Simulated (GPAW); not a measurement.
# Cost against accuracy in the optics of SiO2 (Quartz), part 2 of 2

Settings are changed, step by step, from a base run on SiO2 (Quartz).

GPAW 26.7.0; DFT, PBE, plane-wave PAW (GPAW data sets), scalar-relativistic, RPA, optical limit.

So far, electronic dielectric constant ε∞, mean over x, y and z (by symmetry where fewer were run): step 4 (dielectric function, RPA) 2.32.

### 8. Scissors of 1 eV

The input, df.py:

```python
from gpaw.response.df import DielectricFunction

df = DielectricFunction('full.gpw', frequencies={'type': 'nonlinear', 'domega0': 0.03, 'omega2': 8},
                        ecut=50,
                        eta=0.12,
                        nbands=66,
                        eshift=1,
                        txt='df.txt')
for direction in ['x', 'z']:
    df.get_dielectric_function(xc='RPA', direction=direction, filename=f'df_{direction}.csv')
```

Run with:

```
> OMP_NUM_THREADS=1 python df.py
```

Numbers of over 12 decimals in the logs are rounded to 6 here.

Log:

```text
Using integrator: PointIntegrator
NonLinearFrequencyDescriptor(from 0.000 to 48.709 eV, 462 points)
Nonperiodic BCs:  [False False False]
Using integrator: PointIntegrator
NonLinearFrequencyDescriptor(from 0.000 to 48.709 eV, 462 points)
Nonperiodic BCs:  [False False False]

Calculating chi0 body with:
    Ground state adapter containing:
    Number of spins: 1
    Number of kpoints: 180
    Number of irreducible kpoints: 55
    Number of completely occupied states: 24
    Number of partially occupied states: 24

    Linear response parametrization:
    q_c: [0.0, 0.0, 0.0]
[...]
Calculating chi0 optical extensions with:
    Ground state adapter containing:
    Number of spins: 1
    Number of kpoints: 180
    Number of irreducible kpoints: 55
    Number of completely occupied states: 24
    Number of partially occupied states: 24

    Linear response parametrization:
    Number of frequency points: 462
    Planewave cutoff: 50.0
    Number of bands: 66
    Number of planewaves: 85
    Broadening (eta): 0.12
Integrating chi0 head and wings.

Symmetries of q_c:
    Direct symmetries (Uq -> q): 2
    Indirect symmetries (TUq -> q): 2
In total 4 allowed symmetries.

55 groups of equivalent kpoints. 69.444444% reduction.

Integral kind: spectral function wings
```

It took 57 s on 1 thread of Arm Neoverse V1, shared host; peak memory 0.39 GiB.

This step gave:

```
electronic dielectric constant ε∞, mean over x, y and z (by symmetry where fewer were run) : 2.230
```

The runs together, line E ∥ x. Im ε, E ∥ x against photon energy; read off at these points:

```tsv
photon energy (eV)	base run	scissors of 1 eV
0.00	0	0
0.50	9.7e-4	7.5e-4
1.00	0.00197	0.00153
1.50	0.00301	0.00233
2.00	0.00414	0.00318
2.50	0.00539	0.00410
3.00	0.00681	0.00513
3.50	0.00846	0.00628
4.00	0.0104	0.00762
4.50	0.0129	0.00920
5.00	0.0161	0.0111
5.50	0.0205	0.0135
6.00	0.0272	0.0167
6.50	0.0406	0.0211
7.00	0.0714	0.0277
7.50	0.243	0.0411
8.00	0.600	0.0720
8.50	0.695	0.244
9.00	1.28	0.596
9.50	1.95	0.700
10.00	2.71	1.28
10.50	2.95	1.95
11.00	2.37	2.71
11.40	2.03	3.03
11.50	1.95	2.95
12.00	1.80	2.37
12.50	1.89	1.95
13.00	1.89	1.80
13.50	1.86	1.89
```

ε∞ goes from 2.32 to 2.23, at about the same cost with the bands' step included (this step alone took 57 s, against 57 s).

The Im ε, E ∥ x (base run) has its highest peak at 10.4 eV. 

### 9. Scissors of 1.5 eV

df.py, as its differences from that of step 8:

```diff
@@ -6,3 +6,3 @@
                         nbands=66,
-                        eshift=1,
+                        eshift=1.5,
                         txt='df.txt')
```

Run with:

```
> OMP_NUM_THREADS=1 python df.py
```

Log:

```text
Using integrator: PointIntegrator
NonLinearFrequencyDescriptor(from 0.000 to 48.709 eV, 462 points)
Nonperiodic BCs:  [False False False]
Using integrator: PointIntegrator
NonLinearFrequencyDescriptor(from 0.000 to 48.709 eV, 462 points)
Nonperiodic BCs:  [False False False]

Calculating chi0 body with:
    Ground state adapter containing:
    Number of spins: 1
    Number of kpoints: 180
    Number of irreducible kpoints: 55
    Number of completely occupied states: 24
    Number of partially occupied states: 24

    Linear response parametrization:
    q_c: [0.0, 0.0, 0.0]
[...]
Calculating chi0 optical extensions with:
    Ground state adapter containing:
    Number of spins: 1
    Number of kpoints: 180
    Number of irreducible kpoints: 55
    Number of completely occupied states: 24
    Number of partially occupied states: 24

    Linear response parametrization:
    Number of frequency points: 462
    Planewave cutoff: 50.0
    Number of bands: 66
    Number of planewaves: 85
    Broadening (eta): 0.12
Integrating chi0 head and wings.

Symmetries of q_c:
    Direct symmetries (Uq -> q): 2
    Indirect symmetries (TUq -> q): 2
In total 4 allowed symmetries.

55 groups of equivalent kpoints. 69.444444% reduction.

Integral kind: spectral function wings
```

Run time: 58 s. Hardware: 1 thread; peak memory 0.39 GiB.

Numbers from this step:

```
electronic dielectric constant ε∞, mean over x, y and z (by symmetry where fewer were run) : 2.191
```

The runs together, line E ∥ x. Im ε, E ∥ x against photon energy; read off at these points:

```tsv
photon energy (eV)	base run	scissors of 1.5 eV
0.0	0	0
0.5	9.7e-4	6.7e-4
1.0	0.00197	0.00136
1.5	0.00301	0.00207
2.0	0.00414	0.00282
2.5	0.00539	0.00362
3.0	0.00681	0.00451
3.5	0.00846	0.00550
4.0	0.0104	0.00662
4.5	0.0129	0.00793
5.0	0.0161	0.00949
5.5	0.0205	0.0114
6.0	0.0272	0.0138
6.5	0.0406	0.0169
7.0	0.0714	0.0213
7.5	0.243	0.0279
8.0	0.600	0.0413
8.5	0.695	0.0721
9.0	1.28	0.242
9.5	1.95	0.607
10.0	2.71	0.700
10.5	2.95	1.28
11.0	2.37	1.96
11.5	1.95	2.71
12.0	1.80	2.95
12.5	1.89	2.38
13.0	1.89	1.95
13.5	1.86	1.81
```

ε∞ goes from 2.32 to 2.19, at about the same cost with the bands' step included (this step alone took 58 s, against 57 s).

The Im ε, E ∥ x (base run) has its highest peak at 10.4 eV. 

### 10. Cost and result

Times include the step that made the bands; memory is that of the last step alone.

Times are for 1 thread of Arm Neoverse V1, shared host. The runs compared:

```tsv
no.	run	electronic dielectric constant ε∞, mean over x, y and z (by symmetry where fewer were run)	time	memory (GiB)
1	dielectric function, RPA	2.319	9.4 min	0.39
2	scissors of 0.25 eV	2.296	9.4 min	0.39
3	scissors of 0.5 eV	2.273	9.4 min	0.39
4	scissors of 0.75 eV	2.251	9.4 min	0.39
5	scissors of 1 eV	2.230	9.4 min	0.39
6	scissors of 1.5 eV	2.191	9.4 min	0.39
```

### 11. Summary of results

```yaml
electronic_dielectric_constant_eps_infinity_mean_over_x_y_and_z_by_symmetry_where_fewer_were_run_rpa: 2.32
```

**Reading.** ε∞ moves most in “scissors of 1.5 eV” (-6 %), “scissors of 1 eV” (-4 %) and “scissors of 0.75 eV” (-3 %). On the mesh the gap is 6.02 eV and the least direct gap 6.33 eV, so on this mesh the band edges lie at different points. Across the runs of step 10 the electronic dielectric constant ε∞, mean over x, y and z (by symmetry where fewer were run) runs from 2.19 (scissors of 1.5 eV) to 2.32 (dielectric function, RPA). Excitons and phonon-assisted transitions are missing; PBE gaps are as a rule too small, which pulls the onset down and ε∞ up. In this version of GPAW the matrix elements of the optical limit are incomplete, which can lower ε − 1 by up to a tenth where first-row anions or d states rule, and shift it by more in d metals. In the base run the sum runs over mesh points 0.25 Å⁻¹ apart with no interpolation, so peaks are partly noise of the mesh and static values carry its error.

[Machine, clock and banner lines and Python warnings are left out of the logs.]

[Logs are printed without paths, hosts, clocks, repeated set-up lines and the standing remarks that a program may print on its own settings, such as how far it seeks lower states.]

[Hosts, paths, dates, database ids (printed as entryN), source tags and the programs' standing remarks are cut or masked in the printed files.]
